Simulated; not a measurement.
# Fe3Si (Fm-3m) as a reference phase

A reference phase for chemical potentials: Fe3Si (Fm-3m).

Method: plane-wave PAW DFT, r2SCAN; relaxation of a reference phase for chemical potentials; PAW set soft_1.

## 1. The starting structure

Symmetry: Fm-3m, No. 225, cubic system. Conventional cell: a = 5.627 Å, b = 5.627 Å, c = 5.627 Å, α = 90.00°, β = 90.00°, γ = 90.00°. Nearest to Fe lie 4 Si at 2.44 Å and 4 Fe at 2.44 Å. Nearest to Fe lie 8 Fe at 2.44 Å and 6 Si at 2.81 Å. Nearest to Si lie 14 Fe at 2.44 to 2.81 Å. Farther neighbours are not listed.

## 2. Reference phase

Cell and atoms are relaxed together, until forces and stress fall under their thresholds.

Contents of r2scan/input.yaml:

```yaml
crystal:
  lattice:
    - [0.0, 2.8136943, 2.8136943]
    - [2.8136943, 0.0, 2.8136943]
    - [2.8136943, 2.8136943, 0.0]
  atoms:
    - { symbol: Fe, position: [0.75, 0.75, 0.75], spin: 4.0 }
    - { symbol: Fe, position: [0.25, 0.25, 0.25], spin: 4.0 }
    - { symbol: Fe, position: [0.5, 0.5, 0.5], spin: 4.0 }
    - { symbol: Si, position: [0.0, 0.0, 0.0] }
magnetization:
  spin_polarized: true
basis:
  ecutwfc: 500
  xc_grid: 2
hamiltonian:
  xc: r2scan
  pseudopotentials: { kind: paw, paw: { folder: soft_1 } }
kpoints:
  mp_grid: { grid: [12, 12, 12] }
scf:
  occupations: { method: fermi_dirac, width: 0.05 }
  max_iter: 150
output:
  forces: true
  stress: true
relax:
  f_tol: 0.01
  max_steps: 60
  cell: {}
checkpoint:
  write: "../r2scan.run"
  compress: false
  write_wavefunctions: false
  write_every: 100000
```

On the command line:

```console
dft run input.yaml --threads 4 --pin off --max-ram 6594MiB --backend cpu --events-out ev --progress --plain --runs-dir out
```

Numbers of over 12 decimals in the logs are rounded to 6 here.

The program printed:

```text
[... repeated set-up lines and file paths are left out, and long positions are rounded to six places ...]
Engine: dft, aarch64-unknown-linux-gnu
Pseudopotentials: kind: paw
Pseudopotential: Fe, paw, valence charge 16, recommended cutoff 500 eV (meta_gga), soft_1/Fe.paw
Pseudopotential: Si, paw, valence charge 4, recommended cutoff 500 eV (meta_gga), soft_1/Si.paw
Functional definition: r2SCAN
  parameter k0 = 0.174
  parameter k1 = 0.065
  parameter a1 = 4.9479
  exchange = r2scan_x(k0 = k0, k1 = k1, a1 = a1)
  correlation = r2scan_c
Crystal: 4 atoms, lattice volume = 44.551 Å³
Basis set: ecut = 500 eV, 1139 PW (Γ), exchange–correlation on 60×60×60 points (8 copies of the dense FFT grid, shifted against one another)
Bands: 39, of which v1, the nominal top of the filled ones, is band 26 counted from 1 (25 counted from 0)
Symmetry: 48 space group operations
Space group: Fm-3m (ITA 225), of the structure as read, at distance tolerance 3.5e-5 Å
Magnetic group: BNS 225.116 (UNI 1618), of the structure as read, at distance tolerance 3.5e-5 Å
k-points: 72 of 1728
Non-local potential: Fe, projectors of the file, l = 0: 3, l = 1: 2, l = 2: 3, l = 3: 1
Non-local potential: Si, projectors of the file, l = 0: 2, l = 1: 2, l = 2: 1
PAW form: soft (Blöchl's): semilocal exchange-correlation on the pseudo side does not see the compensation charge
PAW frozen core: Fe, regenerated for the run's functional (the file was generated under x = pbe(κ = 0.804, μ = 0.219515), c = pbe(β = 0.066725))
PAW frozen core: Si, regenerated for the run's functional (the file was generated under x = pbe(κ = 0.804, μ = 0.219515), c = pbe(β = 0.066725))
PAW one-centre angular grid: Fe, 590 points (default); XC on 160 Gauss nodes
PAW one-centre angular grid: Si, 302 points (default); XC on 160 Gauss nodes
Initial density: superposition of atomic densities (chi_scale 0.1, normalization cell)
Starting moments: Σ|m| = 12 μB on 3 of 4 sites
Initial wavefunctions: pseudopotential atomic-orbital guess
Functional: x = r2scan, c = r2scan; τ floored in thin density (d = 2e-4 eV/Å³)
SCF iter   1: F=—  HF=-14093.127912 eV  |F-HF|=—  |Δ(HF+E_count)|=         —  Δρ=8.51e-2 (↑8.51e-2 ↓3.97e-2)  dr2=2.41e0  dr2_τ=5.04e-2  dr2_m=1.08e0  M=9.048 μB ∫|m|=9.602 μB  β_m=1.00  ethr=3.10e-3  ⟨swp⟩=6.6  Hψ=21865  notcnv=0  defer=11
Mixer restart at iter 1: flushing history
preconditioner: auto → Kerker (q_TF=auto, 2.800 Å⁻¹)  [metal: Δε(μ)=0.025 eV  Ē_g=10.821 eV  σ=0.050 eV  W_gap=0.12  n_scr=14 (ndim 8)  ℏωp=29.4 eV  f_vac=0.000  D(μ)=2.69/eV (n_scr^D=26)]
spin=Collinear: Kerker preconditioning applied to the charge; magnetization (m = ρ↑ − ρ↓) channel mixes plain (no charge-response kernel on spin).
SCF iter   2: F=—  HF=-14093.785348 eV  |F-HF|=—  |Δ(HF+E_count)|=   6.57e-1  Δρ=1.82e-2 (↑1.72e-2 ↓1.82e-2)  dr2=3.64e-1  dr2_τ=5.83e-3  dr2_m=2.01e-2  M=8.528 μB ∫|m|=9.426 μB  β_m=1.00  ethr=3.10e-3  ⟨swp⟩=2.8  Hψ=10608  notcnv=0  defer=478  κ⁻¹=1.0e0(r=1)
SCF iter   3: F=—  HF=-14095.110265 eV  |F-HF|=—  |Δ(HF+E_count)|=    1.32e0  Δρ=1.46e-2 (↑1.15e-2 ↓1.46e-2)  dr2=1.75e-1  dr2_τ=1.24e-3  dr2_m=2.73e-2  M=8.187 μB ∫|m|=9.161 μB  β_m=1.00  ethr=6.99e-4  ⟨swp⟩=2.1  Hψ=7112  notcnv=0  defer=478  κ⁻¹=7.0e-2(r=2)
SCF iter   4: F=—  HF=-14096.230699 eV  |F-HF|=—  |Δ(HF+E_count)|=         —  Δρ=6.07e-2 (↑6.07e-2 ↓3.02e-2)  dr2=5.00e-1  dr2_τ=1.16e-2  dr2_m=7.86e-1  M=7.169 μB ∫|m|=8.062 μB  β_m=1.00  ethr=3.37e-4  ⟨swp⟩=2.3  Hψ=7081  notcnv=0  defer=478
Mixer restart at iter 4: flushing history
SCF iter   5: F=—  HF=-14097.806286 eV  |F-HF|=—  |Δ(HF+E_count)|=    1.58e0  Δρ=5.19e-2 (↑4.51e-2 ↓5.19e-2)  dr2=3.35e0  dr2_τ=9.75e-3  dr2_m=1.75e-2  M=6.994 μB ∫|m|=7.906 μB  β_m=1.00  ethr=9.62e-5  ⟨swp⟩=3.4  Hψ=13076  notcnv=0  defer=478
SCF iter   6: F=—  HF=-14097.492889 eV  |F-HF|=—  |Δ(HF+E_count)|=   3.13e-1  Δρ=2.59e-2 (↑1.19e-2 ↓2.59e-2)  dr2=6.76e-1  dr2_τ=1.02e-2  dr2_m=2.62e-2  M=6.867 μB ∫|m|=7.739 μB  β_m=1.00  ethr=9.62e-5  ⟨swp⟩=3.3  Hψ=14122  notcnv=0  defer=512  κ⁻¹=1.0e0(r=1)
SCF iter   7: F=—  HF=-14097.537176 eV  |F-HF|=—  |Δ(HF+E_count)|=   4.43e-2  Δρ=7.62e-3 (↑5.94e-3 ↓7.62e-3)  dr2=1.21e-1  dr2_τ=1.75e-4  dr2_m=1.75e-3  M=6.737 μB ∫|m|=7.593 μB  β_m=1.00  ethr=9.62e-5  ⟨swp⟩=3.0  Hψ=12019  notcnv=0  defer=519  κ⁻¹=3.3e-2(r=2)
SCF iter   8: F=—  HF=-14097.537286 eV  |F-HF|=—  |Δ(HF+E_count)|=         —  Δρ=4.62e-3 (↑4.19e-3 ↓4.62e-3)  dr2=4.93e-2  dr2_τ=1.60e-4  dr2_m=2.20e-4  M=6.665 μB ∫|m|=7.520 μB  β_m=1.00  ethr=9.62e-5  ⟨swp⟩=2.0  Hψ=8116  notcnv=0  defer=517
Mixer restart at iter 8: flushing history
SCF iter   9: F=—  HF=-14097.542750 eV  |F-HF|=—  |Δ(HF+E_count)|=   5.46e-3  Δρ=3.99e-3 (↑3.41e-3 ↓3.99e-3)  dr2=3.61e-2  dr2_τ=4.40e-5  dr2_m=2.86e-4  M=6.651 μB ∫|m|=7.505 μB  β_m=1.00  ethr=9.49e-5  ⟨swp⟩=2.0  Hψ=6923  notcnv=0  defer=517  κ⁻¹=1.0e0(r=1)
SCF iter  10: F=—  HF=-14097.547969 eV  |F-HF|=—  |Δ(HF+E_count)|=   5.22e-3  Δρ=1.88e-3 (↑1.88e-3 ↓8.37e-4)  dr2=7.62e-4  dr2_τ=3.68e-5  dr2_m=5.37e-4  M=6.580 μB ∫|m|=7.427 μB  β_m=1.00  ethr=6.95e-5  ⟨swp⟩=3.2  Hψ=11281  notcnv=0  defer=517  κ⁻¹=1.4e-2(r=2)
SCF iter  11: F=—  HF=-14097.548614 eV  |F-HF|=—  |Δ(HF+E_count)|=   6.45e-4  Δρ=1.40e-3 (↑1.40e-3 ↓9.81e-4)  dr2=1.51e-3  dr2_τ=1.33e-5  dr2_m=2.27e-5  M=6.579 μB ∫|m|=7.425 μB  β_m=1.00  ethr=1.46e-6  ⟨swp⟩=2.0  Hψ=9512  notcnv=0  defer=517  κ⁻¹=2.3e-3(r=3)
SCF iter  12: F=—  HF=-14097.549962 eV  |F-HF|=—  |Δ(HF+E_count)|=   1.35e-3  Δρ=8.45e-4 (↑8.45e-4 ↓5.21e-4)  dr2=5.75e-4  dr2_τ=3.87e-6  dr2_m=1.37e-5  M=6.586 μB ∫|m|=7.430 μB  β_m=1.00  ethr=1.46e-6  ⟨swp⟩=2.4  Hψ=7896  notcnv=0  defer=517  κ⁻¹=5.2e-4(r=4)
SCF iter  13: F=—  HF=-14097.550256 eV  |F-HF|=—  |Δ(HF+E_count)|=   2.94e-4  Δρ=1.59e-4 (↑1.59e-4 ↓1.48e-4)  dr2=1.78e-5  dr2_τ=3.10e-7  dr2_m=8.02e-7  M=6.598 μB ∫|m|=7.441 μB  β_m=1.00  ethr=1.11e-6  ⟨swp⟩=2.0  Hψ=7621  notcnv=0  defer=517  κ⁻¹=1.9e-4(r=5)
SCF iter  14: F=—  HF=-14097.550256 eV  |F-HF|=—  |Δ(HF+E_count)|=   4.46e-7  Δρ=1.57e-4 (↑1.57e-4 ↓1.33e-4)  dr2=2.11e-5  dr2_τ=1.74e-7  dr2_m=1.54e-7  M=6.600 μB ∫|m|=7.442 μB  β_m=1.00  ethr=3.42e-8  ⟨swp⟩=2.4  Hψ=9389  notcnv=0  defer=517  κ⁻¹=4.9e-5(r=6)
SCF iter  15: F=—  HF=-14097.550307 eV  |F-HF|=—  |Δ(HF+E_count)|=   5.11e-5  Δρ=9.59e-5 (↑9.59e-5 ↓8.30e-5)  dr2=9.53e-6  dr2_τ=4.82e-8  dr2_m=1.05e-7  M=6.598 μB ∫|m|=7.441 μB  β_m=1.00  ethr=3.42e-8  ⟨swp⟩=2.0  Hψ=7437  notcnv=0  defer=517  κ⁻¹=1.5e-5(r=7)
SCF iter  16: F=—  HF=-14097.550309 eV  |F-HF|=—  |Δ(HF+E_count)|=   1.69e-6  Δρ=2.03e-5 (↑1.78e-5 ↓2.03e-5)  dr2=2.73e-7  dr2_τ=6.64e-9  dr2_m=3.75e-8  M=6.596 μB ∫|m|=7.439 μB  β_m=1.00  ethr=1.83e-8  ⟨swp⟩=2.0  Hψ=8314  notcnv=0  defer=517  κ⁻¹=2.3e-6(r=8)
SCF iter  17: F=—  HF=-14097.550311 eV  |F-HF|=—  |Δ(HF+E_count)|=   2.09e-6  Δρ=1.22e-5 (↑1.22e-5 ↓1.05e-5)  dr2=1.14e-7  dr2_τ=1.66e-9  dr2_m=5.25e-9  M=6.596 μB ∫|m|=7.439 μB  β_m=1.00  ethr=5.25e-10  ⟨swp⟩=2.0  Hψ=9381  notcnv=0  defer=517  κ⁻¹=1.3e-6(r=8)
SCF iter  18: F=—  HF=-14097.550312 eV  |F-HF|=—  |Δ(HF+E_count)|=   7.31e-7  Δρ=5.26e-6 (↑4.90e-6 ↓5.26e-6)  dr2=2.67e-8  dr2_τ=3.21e-10  dr2_m=5.90e-10  M=6.596 μB ∫|m|=7.439 μB  β_m=1.00  ethr=2.19e-10  ⟨swp⟩=2.5  Hψ=9680  notcnv=0  defer=517  κ⁻¹=5.9e-6(r=8)
SCF iter  19: F=—  HF=-14097.550312 eV  |F-HF|=—  |Δ(HF+E_count)|=  5.13e-10  Δρ=2.22e-6 (↑2.22e-6 ↓2.15e-6)  dr2=3.21e-9  dr2_τ=6.74e-11  dr2_m=2.38e-10  M=6.596 μB ∫|m|=7.439 μB  β_m=1.00  ethr=5.13e-11  ⟨swp⟩=2.1  Hψ=7236  notcnv=0  defer=517  κ⁻¹=8.9e-7(r=8)
SCF iter  20: F=-14097.550312 eV  HF=-14097.550312 eV  |F-HF|=1.30e-8  |Δ(HF+E_count)|=   3.92e-8  Δρ=4.91e-6 (↑2.35e-6 ↓4.91e-6)  dr2=2.28e-8  dr2_τ=8.18e-11  dr2_m=1.02e-9  M=6.596 μB ∫|m|=7.439 μB  ethr=6.17e-12  ⟨swp⟩=1.2  Hψ=15566  notcnv=0
SCF 1 converged in 20 iterations: F = -14097.550312 eV  dr2 = 2.28e-8
  greatest PAW one-centre occupation: 1.002 electrons in one spin orbital (limit 2), on the Fe atom at site 2 (counted from 0), in its partial waves of l = 1
relax step   1: F+E_penalty+E_count = -14097.55031166 eV  Δ(F+E_penalty+E_count) = +0.000e0 eV  max|allowed force component| = 3.007e-17 eV/Å  Δτ_max = 0.0000 Å  P = -0.220 GPa  Ω = 44.551 Å³  (20 SCF iters, dr2 threshold 1.00e-7 eV, accepted)
[... the SCF cycles and remarks between the steps are left out from here to the last step ...]
relax step   2: F+E_penalty+E_count = -14097.55036662 eV  Δ(F+E_penalty+E_count) = -5.496e-5 eV  max|allowed force component| = 6.361e-17 eV/Å  Δτ_max = 0.0000 Å  P = -0.119 GPa  Ω = 44.524 Å³  energy of the carried Pulay correction = +2.578e-5 eV  (11 SCF iters, dr2 threshold 1.21e-7 eV, accepted)
relax step   3: F+E_penalty+E_count = -14097.55040894 eV  Δ(F+E_penalty+E_count) = -4.232e-5 eV  max|allowed force component| = 8.789e-17 eV/Å  Δτ_max = 0.0000 Å  P = +0.001 GPa  Ω = 44.491 Å³  energy of the carried Pulay correction = +5.614e-5 eV  (12 SCF iters, dr2 threshold 3.55e-8 eV, accepted)
Initial wavefunctions: pseudopotential atomic-orbital guess (no wavefunctions were taken with the density)
iter 1 solved again at ethr=8.85e-8 eV; its pass at ethr=3.10e-3 eV (dr2=4.60e-5 eV) is discarded
SCF iter   1: F=—  HF=-14097.550331 eV  |F-HF|=—  |Δ(HF+E_count)|=         —  Δρ=6.26e-5 (↑5.88e-5 ↓6.26e-5)  dr2=4.12e-6  dr2_τ=1.21e-8  dr2_m=1.21e-8  M=6.582 μB ∫|m|=7.425 μB  β_m=1.00  ethr=8.85e-8  ⟨swp⟩=3.0  Hψ=38686  notcnv=0
SCF iter   2: F=—  HF=-14097.550340 eV  |F-HF|=—  |Δ(HF+E_count)|=   9.25e-6  Δρ=8.17e-5 (↑8.17e-5 ↓4.84e-5)  dr2=5.09e-6  dr2_τ=3.28e-8  dr2_m=1.28e-7  M=6.582 μB ∫|m|=7.424 μB  β_m=1.00  ethr=7.93e-9  ⟨swp⟩=2.5  Hψ=8591  notcnv=0  κ⁻¹=1.0e0(r=1)
SCF iter   3: F=—  HF=-14097.550339 eV  |F-HF|=—  |Δ(HF+E_count)|=   1.39e-6  Δρ=3.66e-5 (↑3.48e-5 ↓3.66e-5)  dr2=1.53e-6  dr2_τ=4.43e-9  dr2_m=3.93e-9  M=6.582 μB ∫|m|=7.425 μB  β_m=1.00  ethr=7.93e-9  ⟨swp⟩=1.9  Hψ=6585  notcnv=0  κ⁻¹=5.3e-3(r=2)
SCF iter   4: F=—  HF=-14097.550339 eV  |F-HF|=—  |Δ(HF+E_count)|=   3.09e-7  Δρ=2.61e-5 (↑2.35e-5 ↓2.61e-5)  dr2=7.30e-7  dr2_τ=2.07e-9  dr2_m=2.78e-9  M=6.582 μB ∫|m|=7.425 μB  β_m=1.00  ethr=2.95e-9  ⟨swp⟩=1.0  Hψ=5616  notcnv=0  κ⁻¹=5.7e-5(r=3)
SCF iter   5: F=—  HF=-14097.550338 eV  |F-HF|=—  |Δ(HF+E_count)|=   2.24e-7  Δρ=1.18e-5 (↑1.12e-5 ↓1.18e-5)  dr2=1.52e-7  dr2_τ=5.01e-10  dr2_m=3.78e-10  M=6.582 μB ∫|m|=7.425 μB  β_m=1.00  ethr=1.40e-9  ⟨swp⟩=1.2  Hψ=5744  notcnv=0  κ⁻¹=3.3e-6(r=4)
SCF iter   6: F=—  HF=-14097.550338 eV  |F-HF|=—  |Δ(HF+E_count)|=   1.45e-8  Δρ=8.87e-6 (↑8.60e-6 ↓8.87e-6)  dr2=8.68e-8  dr2_τ=2.89e-10  dr2_m=1.83e-10  M=6.582 μB ∫|m|=7.425 μB  β_m=1.00  ethr=2.92e-10  ⟨swp⟩=1.0  Hψ=5616  notcnv=0  κ⁻¹=6.1e-7(r=5)
SCF iter   7: F=—  HF=-14097.550338 eV  |F-HF|=—  |Δ(HF+E_count)|=   3.19e-9  Δρ=5.62e-6 (↑5.32e-6 ↓5.62e-6)  dr2=3.29e-8  dr2_τ=1.33e-10  dr2_m=9.22e-11  M=6.582 μB ∫|m|=7.425 μB  β_m=1.00  ethr=1.67e-10  ⟨swp⟩=1.0  Hψ=5616  notcnv=0  κ⁻¹=4.4e-7(r=6)
SCF iter   8: F=—  HF=-14097.550338 eV  |F-HF|=—  |Δ(HF+E_count)|=   1.88e-9  Δρ=4.93e-6 (↑4.77e-6 ↓4.93e-6)  dr2=2.58e-8  dr2_τ=1.03e-10  dr2_m=6.16e-11  M=6.582 μB ∫|m|=7.425 μB  β_m=1.00  ethr=6.33e-11  ⟨swp⟩=1.0  Hψ=5616  notcnv=0  κ⁻¹=4.5e-8(r=7)
SCF iter   9: F=—  HF=-14097.550338 eV  |F-HF|=—  |Δ(HF+E_count)|=   6.27e-9  Δρ=3.27e-6 (↑3.21e-6 ↓3.27e-6)  dr2=1.13e-8  dr2_τ=4.71e-11  dr2_m=2.53e-11  M=6.582 μB ∫|m|=7.425 μB  β_m=1.00  ethr=4.95e-11  ⟨swp⟩=1.0  Hψ=5616  notcnv=0  κ⁻¹=8.6e-9(r=8)
SCF iter  10: F=—  HF=-14097.550338 eV  |F-HF|=—  |Δ(HF+E_count)|=   6.06e-9  Δρ=1.46e-6 (↑1.46e-6 ↓1.24e-6)  dr2=1.98e-9  dr2_τ=7.34e-12  dr2_m=1.25e-11  M=6.582 μB ∫|m|=7.425 μB  β_m=1.00  ethr=2.18e-11  ⟨swp⟩=1.0  Hψ=5616  notcnv=0  κ⁻¹=4.5e-8(r=8)
SCF iter  11: F=—  HF=-14097.550338 eV  |F-HF|=—  |Δ(HF+E_count)|=  4.62e-10  Δρ=1.97e-7 (↑1.97e-7 ↓1.88e-7)  dr2=4.16e-12  dr2_τ=3.19e-13  dr2_m=9.84e-12  M=6.582 μB ∫|m|=7.425 μB  β_m=1.00  ethr=3.80e-12  ⟨swp⟩=1.0  Hψ=5616  notcnv=0  κ⁻¹=1.8e-7(r=8)
SCF iter  12: F=—  HF=-14097.550338 eV  |F-HF|=—  |Δ(HF+E_count)|=  1.82e-10  Δρ=1.49e-7 (↑1.22e-7 ↓1.49e-7)  dr2=5.07e-12  dr2_τ=1.07e-13  dr2_m=4.47e-12  M=6.582 μB ∫|m|=7.425 μB  β_m=1.00  ethr=1.00e-12  ⟨swp⟩=1.0  Hψ=5616  notcnv=0  κ⁻¹=4.6e-7(r=8)
SCF iter  13: F=—  HF=-14097.550338 eV  |F-HF|=—  |Δ(HF+E_count)|=  1.75e-10  Δρ=1.19e-7 (↑6.23e-8 ↓1.19e-7)  dr2=1.44e-11  dr2_τ=4.62e-14  dr2_m=3.78e-13  M=6.582 μB ∫|m|=7.425 μB  β_m=1.00  ethr=1.00e-12  ⟨swp⟩=1.0  Hψ=5616  notcnv=0  κ⁻¹=3.5e-6(r=8)
SCF iter  14: F=—  HF=-14097.550338 eV  |F-HF|=—  |Δ(HF+E_count)|=  2.91e-11  Δρ=9.93e-8 (↑6.94e-8 ↓9.93e-8)  dr2=1.21e-11  dr2_τ=7.12e-14  dr2_m=1.76e-13  M=6.582 μB ∫|m|=7.425 μB  β_m=1.00  ethr=1.00e-12  ⟨swp⟩=1.0  Hψ=5616  notcnv=0  κ⁻¹=1.3e-6(r=8)
SCF iter  15: F=—  HF=-14097.550338 eV  |F-HF|=—  |Δ(HF+E_count)|=  1.64e-11  Δρ=1.19e-7 (↑1.01e-7 ↓1.19e-7)  dr2=2.03e-11  dr2_τ=9.00e-14  dr2_m=3.18e-13  M=6.582 μB ∫|m|=7.425 μB  β_m=1.00  ethr=1.00e-12  ⟨swp⟩=1.0  Hψ=5616  notcnv=0  κ⁻¹=2.9e-6(r=8)
SCF iter  16: F=—  HF=-14097.550338 eV  |F-HF|=—  |Δ(HF+E_count)|=  5.82e-11  Δρ=2.94e-8 (↑2.94e-8 ↓1.43e-8)  dr2=5.15e-13  dr2_τ=2.04e-14  dr2_m=5.46e-14  M=6.582 μB ∫|m|=7.425 μB  β_m=1.00  ethr=1.00e-12  ⟨swp⟩=1.5  Hψ=6217  notcnv=0  κ⁻¹=8.6e-7(r=8)
SCF iter  17: F=—  HF=-14097.550338 eV  |F-HF|=—  |Δ(HF+E_count)|=  1.82e-12  Δρ=2.02e-8 (↑2.02e-8 ↓1.74e-8)  dr2=5.74e-13  dr2_τ=3.20e-15  dr2_m=3.30e-14  M=6.582 μB ∫|m|=7.425 μB  β_m=1.00  ethr=1.00e-12  ⟨swp⟩=1.0  Hψ=5616  notcnv=0  κ⁻¹=1.3e-6(r=8)
SCF iter  18: F=-14097.550338 eV  HF=-14097.550338 eV  |F-HF|=1.64e-11  |Δ(HF+E_count)|=  5.46e-12  Δρ=1.43e-7 (↑5.22e-8 ↓1.43e-7)  dr2=1.85e-11  dr2_τ=7.84e-14  dr2_m=1.09e-12  M=6.582 μB ∫|m|=7.425 μB  ethr=1.00e-12  ⟨swp⟩=2.2  Hψ=14592  notcnv=0
SCF 4 converged in 18 iterations: F = -14097.550338 eV  dr2 = 1.85e-11
relax step   4: F+E_penalty+E_count = -14097.55033831 eV  Δ(F+E_penalty+E_count) = +7.063e-5 eV  max|allowed force component| = 9.946e-17 eV/Å  Δτ_max = 0.0000 Å  P = -0.000 GPa  Ω = 44.491 Å³  stress off target by 1.95e-4 GPa  SCF on the basis re-selected at this cell (its energy is not comparable with the rows above)  (18 SCF iters)
basis re-selected at this cell: Δ(F+E_penalty+E_count) = +7.063e-5 eV, ΔP = -0.001 GPa vs the last step (what re-selecting the basis moved, of the pressure what is left beyond the Pulay correction that the steps carried, after the strain that the cell walked [...]
SCF converged after 18 iterations
Stability not checked: this state was not tested for a lower state beside it, because the mixer in use, unlike msr1, does not test its closes by its own steps (another_mixer; see scf.mixing.algorithm and scf.lower_state_search)
Magnetization: 6.5823 μB (29.2912 up, 22.7088 down)
Absolute magnetization: 7.4263 μB (∫|ρ↑−ρ↓|, with the PAW one-centre terms)
Spin contamination: 0.2153 ħ² per cell (⟨S²⟩ above its minimum at these occupations)
Per-site moments (μB) at R_I (Å): [(2.152333, 1.004700), (2.152333, 1.004700), (2.648711, 1.004700), [... 1 left out ...]
Free energy (F): -14097.550338 eV
Harris-Foulkes:  -14097.550338 eV  (|F-HF|=1.64e-11)
Internal energy: -14097.524754 eV  (E = F + TS)
E sigma→0 (E₀):  -14097.537546 eV
Entropy (-TS):   -0.025584 eV (-6.396 meV/atom)
Fermi energy:    17.899547 eV
--- Per-component energies (eV) ---
  E_band       = -693.802953
  E_kinetic    = 1040.990022
  E_local      = -7212.253374  (includes V_loc(G=0)·N_el)
  E_nonlocal   = 900.876185
  E_hartree    = 3057.713294
  E_xc         = -372.688602
  E_vxc        = -526.342562  (∫ρ·V_xc dr)
  E_paw        = -4703.611568  (= ΣΔE_a)
  E_vpaw       = -1048.729137  (= ΣTr[D̂ρ^β])
  E_aug_tail   = -0.003334  (compensation charges beyond the density's cutoff)
  E_vtau       = 36.232612  (kinetic-family band-sum trace: ∫τ·v_τ [+ j·A + Jᵃ·Aᵃ] dr)
  E_ewald      = -6807.602521
  E_core_change = -0.944855  (= ΣΔE_core)
  E_smearing   = -0.025584  (= −TS)
  E_closure    = 0.000000  (closes the sum)
  Σ components = -14097.550338   (vs F -14097.550338, Δ=0.00e0)
--- Forces (eV/Å), atoms counted from 1 ---
  atom   1  Fe     0.00000000     0.00000000     0.00000000
  atom   2  Fe    -0.00000000    -0.00000000    -0.00000000
  atom   3  Fe     0.00000000    -0.00000000     0.00000000
  atom   4  Si    -0.00000000     0.00000000    -0.00000000
  max |Σ_I F_I| component: 9.25e-18 eV/Å
--- Stress (GPa, compression-positive) ---
       -0.000195       0.000000       0.000000
        0.000000      -0.000195       0.000000
        0.000000       0.000000      -0.000195
  P = ⅓ Tr σ = -0.0002 GPa (-0.002 kbar)
--- Relaxed structure (3 steps of the walk, 3 accepted, 1 SCFs on fresh bases) ---
  F+E_penalty+E_count = -14097.55033831 eV   max|allowed force component| = 9.946e-17 eV/Å   (the final SCF, on the basis selected at the relaxed cell)
  cell:  # Å, volume = 44.4913 Å³
    - [0, 2.812430, 2.812430]
    - [2.812430, 0, 2.812430]
    - [2.812430, 2.812430, 0]
  atoms:
    - { symbol: Fe, position: [0.750000, 0.750000, 0.750000] }
    - { symbol: Fe, position: [0.25, 0.25, 0.25] }
    - { symbol: Fe, position: [0.5, 0.5, 0.5] }
    - { symbol: Si, position: [0, 0, 0] }
```

The job ended after 42 s (4 threads of Arm Neoverse V1, shared host; peak memory 0.55 GiB).

Little changed from the start: no atom moved by 0.005 Å and no cell edge by 0.1 %.

Numbers from this step:

```
total moment                          : 6.582 μB
integral of the absolute spin density : 7.426 μB
site moments                          : 2.152, 2.152, 2.649, -0.09312 μB
spin contamination                    : 0.2153
energy per atom on the program's zero : -3524.3844 eV
```

Site moment by atom:

| atom | site moment (μB) |
| --- | --- |
| Fe1 | 2.15 |
| Fe2 | 2.15 |
| Fe3 | 2.65 |
| Si4 | -0.09 |

## 3. Results

```yaml
formation_energy_from_fe_bcc_and_si_diamond: -0.202 eV/atom
volume_per_atom_start_and_end: 11.14 and 11.12 Å³
cell_vectors_at_the_end_lengths: 3.977, 3.977, 3.977 Å
total_moment_per_atom: 1.65 μB
```

In words: The energy per atom is on the program's own zero and has a meaning only in differences between runs alike. One magnetic start was tried, so a lower magnetic order may exist.

[Logs are printed without paths, hosts, clocks, repeated set-up lines and the standing remarks that a program may print on its own settings, such as how far it seeks lower states.]

[Elemental Th, Pa, Ac and Ra were run at their measured lattice, without relaxation.]

[Hosts, paths, dates, database ids (printed as entryN), source tags and the programs' standing remarks are cut or masked in the printed files.]
